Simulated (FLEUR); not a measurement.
**SrMn2P2: which magnetic order is lowest**

Does SrMn2P2 prefer parallel or opposed moments?

Program: FLEUR MaX-R8.1. Level of theory: PBEsol; all-electron FLAPW, Dirac cores, scalar-relativistic bands. Results are calculated unless marked as measured.

Most raw output is cut from this account.

**1. The structure**

The structure is trigonal, space group P-3m1 (No. 164). The conventional cell has a = 3.852 Å, b = 3.852 Å, c = 7.126 Å, α = 90.00°, β = 90.00°, γ = 120.00°. Sr has 6 P at 3.06 Å nearest. Nearest to Mn lie 4 P at 2.27 to 2.32 Å. P has 4 Mn at 2.27 to 2.32 Å and 3 Sr at 3.06 Å nearest. Farther neighbours are not listed.

Structure file:

```xyz
5
Lattice="3.8517 0.0000 0.0000 -1.9259 3.3357 0.0000 0.0000 0.0000 7.1257" Properties=species:S:1:pos:R:3 pbc="T T T"
Sr    0.0000    0.0000    0.0000
Mn    1.9259    1.1119    2.7632
Mn    0.0000    2.2238    4.3626
P     1.9259    1.1119    5.0304
P     0.0000    2.2238    2.0954
```

The cell comes from a database of computed structures and need not be the stable phase.

**2. Run 1 (ferro ++)**

The parallel start is the test of whether parallel moments hold.

inpgen writes inp.xml from crystal.txt; cutoffs, mixing, functional, smearing and local orbitals are then set in the file. The k list default-1 (kpts.xml, not shown) is a Γ-centred 8×8×4 mesh; where the ranks do not divide the number of points, some are split in two of half the weight.

inp.xml

```
<?xml version="1.0" encoding="UTF-8" standalone="no"?>
<fleurInput fleurInputVersion="0.39">
   <comment>
      SrMn2P2
   </comment>
   <calculationSetup>
      <cutoffs Kmax="4.4" Gmax="13.2" GmaxXC="13.2" numbands="0"/>
      <scfLoop itmax="90" minDistance="0.00002" maxIterBroyd="15" imix="Anderson" alpha="0.05" precondParam="0.0" spinf="2.0" sdNocoIR="T"/>
      <coreElectrons ctail="T" frcor="F" kcrel="0" coretail_lmax="0"/>
      <xcFunctional name="PBEs" relativisticCorrections="F"/>
      <magnetism jspins="2"/>
      <soc l_soc="F" theta="0.0" phi="0.0" spav="F"/>
      <expertModes spex="0" secvar="F"/>
      <geometryOptimization l_f="F" forcealpha="1.0" forcemix="BFGS" epsdisp="0.00001" epsforce="0.00001"/>
      <ldaU l_linMix="F" mixParam="0.05" spinf="1.0"/>
   </calculationSetup>
   <cell>
      <bzIntegration valenceElectrons="50.0" mode="hist" fermiSmearingEnergy="0.00110248">
         <kPointListSelection listName="default-1"/>
         <xi:include xmlns:xi="http://www.w3.org/2001/XInclude" href="kpts.xml"> </xi:include>
      </bzIntegration>
      <xi:include xmlns:xi="http://www.w3.org/2001/XInclude" href="sym.xml"> </xi:include>
      <bulkLattice scale="1.0">
         <bravaisMatrix>
            <row-1>    7.2787079598246507     0.0000000000000000     0.0000000000000000</row-1>
            <row-2>   -3.6393539799028765     6.3035459999352748     0.0000000000000000</row-2>
            <row-3>    0.0000000000000000     0.0000000000000000    13.4657102631900738</row-3>
         </bravaisMatrix>
      </bulkLattice>
   </cell>
   <atomSpecies>
      <species name="Strontium (Sr)" element="Sr" atomicNumber="38">
         <mtSphere radius="2.8" gridPoints="925" logIncrement="0.014"/>
         <atomicCutoffs lmax="10" lnonsphr="8"/>
         <electronConfig flipSpins="F">
            <coreConfig>(1s1/2) (2s1/2) (2p1/2) (2p3/2) (3s1/2) (3p1/2) (3p3/2) (3d3/2) (3d5/2)</coreConfig>
            <valenceConfig>(4s1/2) (4p1/2) (4p3/2) (5s1/2)</valenceConfig>
         </electronConfig>
         <energyParameters s="5" p="5" d="4" f="4"/>
         <lo type="SCLO" l="0" n="4" eDeriv="0"/>
         <lo type="SCLO" l="1" n="4" eDeriv="0"/>
      </species>
      <species name="Manganese 3.500" element="Mn" atomicNumber="25">
         <mtSphere radius="2.53" gridPoints="837" logIncrement="0.015"/>
         <atomicCutoffs lmax="10" lnonsphr="8"/>
         <electronConfig flipSpins="F">
            <coreConfig>(1s1/2) (2s1/2) (2p1/2) (2p3/2)</coreConfig>
            <valenceConfig>(3s1/2) (3p1/2) (3p3/2) (4s1/2) (3d3/2) (3d5/2)</valenceConfig>
            <stateOccupation state="(3d3/2)" spinUp="1.25" spinDown="0.75"/>
            <stateOccupation state="(3d5/2)" spinUp="3.0" spinDown="0.0"/>
         </electronConfig>
         <energyParameters s="4" p="4" d="3" f="4"/>
         <lo type="SCLO" l="0" n="3" eDeriv="0"/>
         <lo type="SCLO" l="1" n="3" eDeriv="0"/>
      </species>
      <species name="Phosphorous (P)" element="P" atomicNumber="15">
         <mtSphere radius="1.65" gridPoints="547" logIncrement="0.021"/>
         <atomicCutoffs lmax="6" lnonsphr="4"/>
         <electronConfig flipSpins="F">
            <coreConfig>(1s1/2) (2s1/2) (2p1/2) (2p3/2)</coreConfig>
            <valenceConfig>(3s1/2) (3p1/2) (3p3/2)</valenceConfig>
            <stateOccupation state="(3p1/2)" spinUp="0.500000" spinDown="0.500000"/>
            <stateOccupation state="(3p3/2)" spinUp="1.000000" spinDown="1.000000"/>
         </electronConfig>
         <energyParameters s="3" p="3" d="3" f="4"/>
      </species>
   </atomSpecies>
   <atomGroups>
      <atomGroup species="Strontium (Sr)">
         <relPos label="                   1">.0000000000 .0000000000 .0000000000</relPos>
         <force calculate="T" relaxXYZ="TTT"/>
      </atomGroup>
      <atomGroup species="Manganese 3.500">
         <relPos label="                   2">-1.000/3.000 1.000/3.000 .3877740000</relPos>
         <relPos label="                   3">1.000/3.000 -1.000/3.000 -.3877740000</relPos>
         <force calculate="T" relaxXYZ="TTT"/>
      </atomGroup>
      <atomGroup species="Phosphorous (P)">
         <relPos label="                   4">-1.000/3.000 1.000/3.000 -.2940590000</relPos>
         <relPos label="                   5">1.000/3.000 -1.000/3.000 .2940590000</relPos>
         <force calculate="T" relaxXYZ="TTT"/>
      </atomGroup>
   </atomGroups>
   <output dos="F" band="F" slice="F">
      <bandDOS minEnergy="-.5*Htr" maxEnergy="0.5*Htr" sigma="0.015" storeEVData="T"/>
      <plotting iplot="0" polar="F">
         <plot TwoD="T" vec1="  1.0  0.0  0.0" vec2="  0.0  1.0  0.0" vec3="  0.0  0.0  1.0" zero="  0.0  0.0  0.0" file="plot"/>
      </plotting>
      <moessbauerParams electricFieldGradient="F" isomerShift="F" coreHyperfine="F" valenceHyperfine="F"/>
   </output>
</fleurInput>
```

crystal.txt

```
SrMn2P2
&input film=F cartesian=F /
3.85172637721  0.00000000000  0.00000000000
-1.92586318860  3.33569289109  0.00000000000
0.00000000000  0.00000000000  7.12574700000
1.8897261246
1.0 1.0 1.0

5
38 0.00000000000  0.00000000000  0.00000000000
25 0.66666666667  0.33333333333  0.38777400000 : 3.500
25 0.33333333333  0.66666666667  0.61222600000 : 3.500
15 0.66666666667  0.33333333333  0.70594100000
15 0.33333333333  0.66666666667  0.29405900000

&kpt div1=8 div2=8 div3=4 gamma=T /
```

On the command line:

```console
OMP_NUM_THREADS=1 inpgen -f crystal.txt > inpgen.log  # inp.xml is then edited as shown
OMP_NUM_THREADS=1 mpirun -n 4 fleur_MPI > fleur.log
```

Elapsed: 2.6 min, on 4 MPI ranks of Intel Xeon Platinum 8488C (Sapphire Rapids), shared host; peak memory 0.48 GiB; 10 min of CPU time.

Spin moment in the muffin-tin sphere by atom:

```
atom  spin moment in the muffin-tin sphere (μB)
 Sr1                                       0.00
 Mn2                                       2.10
 Mn3                                       2.10
  P4                                      -0.06
  P5                                      -0.06
```

Read from the output:

| Property | Result |
| --- | --- |
| free energy | -168063.3246 eV |
| program's band gap on this mesh (in a metal only a level spacing) | 0.003744 eV |
| magnetization | 4.079 μB |
| final state | ferromagnetic, with opposed induced moments |

After 29 cycles the largest moment stands at 2.10 μB.

**3. Order 2, typed as antiferro +-**

Reversing part of the moments tests the sign of the couplings between them.

inp.xml: that of step 2 with these lines changed.

```diff
@@ -55,2 +55,15 @@
       </species>
+      <species name="Manganese -3.500" element="Mn" atomicNumber="25">
+         <mtSphere radius="2.53" gridPoints="837" logIncrement="0.015"/>
+         <atomicCutoffs lmax="10" lnonsphr="8"/>
+         <electronConfig flipSpins="F">
+            <coreConfig>(1s1/2) (2s1/2) (2p1/2) (2p3/2)</coreConfig>
+            <valenceConfig>(3s1/2) (3p1/2) (3p3/2) (4s1/2) (3d3/2) (3d5/2)</valenceConfig>
+            <stateOccupation state="(3d3/2)" spinUp="0.75" spinDown="1.25"/>
+            <stateOccupation state="(3d5/2)" spinUp="0.0" spinDown="3.0"/>
+         </electronConfig>
+         <energyParameters s="4" p="4" d="3" f="4"/>
+         <lo type="SCLO" l="0" n="3" eDeriv="0"/>
+         <lo type="SCLO" l="1" n="3" eDeriv="0"/>
+      </species>
       <species name="Phosphorous (P)" element="P" atomicNumber="15">
@@ -74,2 +87,5 @@
          <relPos label="                   2">-1.000/3.000 1.000/3.000 .3877740000</relPos>
+         <force calculate="T" relaxXYZ="TTT"/>
+      </atomGroup>
+      <atomGroup species="Manganese -3.500">
          <relPos label="                   3">1.000/3.000 -1.000/3.000 -.3877740000</relPos>
@@ -79,2 +95,5 @@
          <relPos label="                   4">-1.000/3.000 1.000/3.000 -.2940590000</relPos>
+         <force calculate="T" relaxXYZ="TTT"/>
+      </atomGroup>
+      <atomGroup species="Phosphorous (P)">
          <relPos label="                   5">1.000/3.000 -1.000/3.000 .2940590000</relPos>
```

crystal.txt: that of step 2 with these lines changed.

```diff
@@ -11,3 +11,3 @@
 25 0.66666666667  0.33333333333  0.38777400000 : 3.500
-25 0.33333333333  0.66666666667  0.61222600000 : 3.500
+25 0.33333333333  0.66666666667  0.61222600000 : -3.500
 15 0.66666666667  0.33333333333  0.70594100000
```

Run time: 5.2 min. Hardware: 4 MPI ranks; peak memory 0.62 GiB.

Spin moment in the muffin-tin sphere by atom:

```
atom  spin moment in the muffin-tin sphere (μB)
 Sr1                                       0.00
 Mn2                                       2.72
 Mn3                                      -2.72
  P4                                       0.02
  P5                                      -0.02
```

This step gave:

```yaml
free_energy: -168063.4087 eV
program_s_band_gap_on_this_mesh_in_a_metal_only_a_level_spacing: 1.83e-7 eV
magnetization: 0 μB
final_state: antiferromagnetic
```

It lies 42.1 meV a seeded atom under the first start, and its largest moment is 2.72 μB against 2.10 μB.

**4. Order 3, typed as no spin polarisation**

Without spin polarisation no moment can form, so the difference from the other runs is what forming moments gains.

inp.xml: that of step 3 with these lines changed.

```diff
@@ -10,3 +10,3 @@
       <xcFunctional name="PBEs" relativisticCorrections="F"/>
-      <magnetism jspins="2"/>
+      <magnetism jspins="1"/>
       <soc l_soc="F" theta="0.0" phi="0.0" spav="F"/>
@@ -42,3 +42,3 @@
       </species>
-      <species name="Manganese 3.500" element="Mn" atomicNumber="25">
+      <species name="Manganese (Mn)" element="Mn" atomicNumber="25">
          <mtSphere radius="2.53" gridPoints="837" logIncrement="0.015"/>
@@ -48,17 +48,4 @@
             <valenceConfig>(3s1/2) (3p1/2) (3p3/2) (4s1/2) (3d3/2) (3d5/2)</valenceConfig>
-            <stateOccupation state="(3d3/2)" spinUp="1.25" spinDown="0.75"/>
-            <stateOccupation state="(3d5/2)" spinUp="3.0" spinDown="0.0"/>
-         </electronConfig>
-         <energyParameters s="4" p="4" d="3" f="4"/>
-         <lo type="SCLO" l="0" n="3" eDeriv="0"/>
-         <lo type="SCLO" l="1" n="3" eDeriv="0"/>
-      </species>
-      <species name="Manganese -3.500" element="Mn" atomicNumber="25">
-         <mtSphere radius="2.53" gridPoints="837" logIncrement="0.015"/>
-         <atomicCutoffs lmax="10" lnonsphr="8"/>
-         <electronConfig flipSpins="F">
-            <coreConfig>(1s1/2) (2s1/2) (2p1/2) (2p3/2)</coreConfig>
-            <valenceConfig>(3s1/2) (3p1/2) (3p3/2) (4s1/2) (3d3/2) (3d5/2)</valenceConfig>
-            <stateOccupation state="(3d3/2)" spinUp="0.75" spinDown="1.25"/>
-            <stateOccupation state="(3d5/2)" spinUp="0.0" spinDown="3.0"/>
+            <stateOccupation state="(3d3/2)" spinUp="1.000000" spinDown="1.000000"/>
+            <stateOccupation state="(3d5/2)" spinUp="1.500000" spinDown="1.500000"/>
          </electronConfig>
@@ -85,7 +72,4 @@
       </atomGroup>
-      <atomGroup species="Manganese 3.500">
+      <atomGroup species="Manganese (Mn)">
          <relPos label="                   2">-1.000/3.000 1.000/3.000 .3877740000</relPos>
-         <force calculate="T" relaxXYZ="TTT"/>
-      </atomGroup>
-      <atomGroup species="Manganese -3.500">
          <relPos label="                   3">1.000/3.000 -1.000/3.000 -.3877740000</relPos>
@@ -95,5 +79,2 @@
          <relPos label="                   4">-1.000/3.000 1.000/3.000 -.2940590000</relPos>
-         <force calculate="T" relaxXYZ="TTT"/>
-      </atomGroup>
-      <atomGroup species="Phosphorous (P)">
          <relPos label="                   5">1.000/3.000 -1.000/3.000 .2940590000</relPos>
```

crystal.txt: that of step 3 with these lines changed.

```diff
@@ -10,4 +10,4 @@
 38 0.00000000000  0.00000000000  0.00000000000
-25 0.66666666667  0.33333333333  0.38777400000 : 3.500
-25 0.33333333333  0.66666666667  0.61222600000 : -3.500
+25 0.66666666667  0.33333333333  0.38777400000
+25 0.33333333333  0.66666666667  0.61222600000
 15 0.66666666667  0.33333333333  0.70594100000
```

Wall time 63 s (4 MPI ranks); peak memory 0.4 GiB.

This step gave:

```yaml
free_energy: -168062.8841 eV
program_s_band_gap_on_this_mesh_in_a_metal_only_a_level_spacing: 0.006201 eV
final_state: non-magnetic (no spin polarisation)
```

It lies 220 meV a seeded atom over the first start.

**5. Energies of the orders**

Free energies are divided by the number of seeded atoms.

Orders:

```
               start                                  final state  typed order kept  energy over the lowest (meV a seeded atom)  largest sphere moment (μB)  net moment (μB a primitive cell)  mesh matched  CPU time (s)
            ferro ++  ferromagnetic, with opposed induced moments               yes                                       42.08                       2.104                             4.079           yes         613.5
        antiferro +-                            antiferromagnetic               yes                                           0                       2.719                                 0           yes          1236
no spin polarisation                                 non-magnetic                 -                                       262.3                           0                                 0           yes         251.4
```

**6. Outcome**

```json
{
 "lowest state found": "antiferromagnetic (typed antiferro +-)",
 "largest site spin moment": "2.72 μB",
 "next finished state": "ferromagnetic, with opposed induced moments, 42.1 meV a seeded atom higher",
 "energy gained by spin polarisation": "262 meV a seeded atom"
}
```

In words: The lowest state found is antiferromagnetic, reached from the start antiferro +-, with moments up to 2.72 μB. The next finished state costs 42 meV a seeded atom. Only 3 starts were tried; other patterns of signs, canted and longer-period orders were not.

[Logs and program files are shortened in this print: banners, set-up blocks, solver, clock and traceback lines can be left out without a mark of their own.]

[Logs are printed without paths, hosts, clocks, repeated set-up lines and the standing remarks that a program may print on its own settings, such as how far it seeks lower states.]

[Hosts, paths, dates, database ids (printed as entryN), source tags and the programs' standing remarks are cut or masked in the printed files.]

[Where a cell is said to come from a database of computed structures, the database is the Materials Project.]
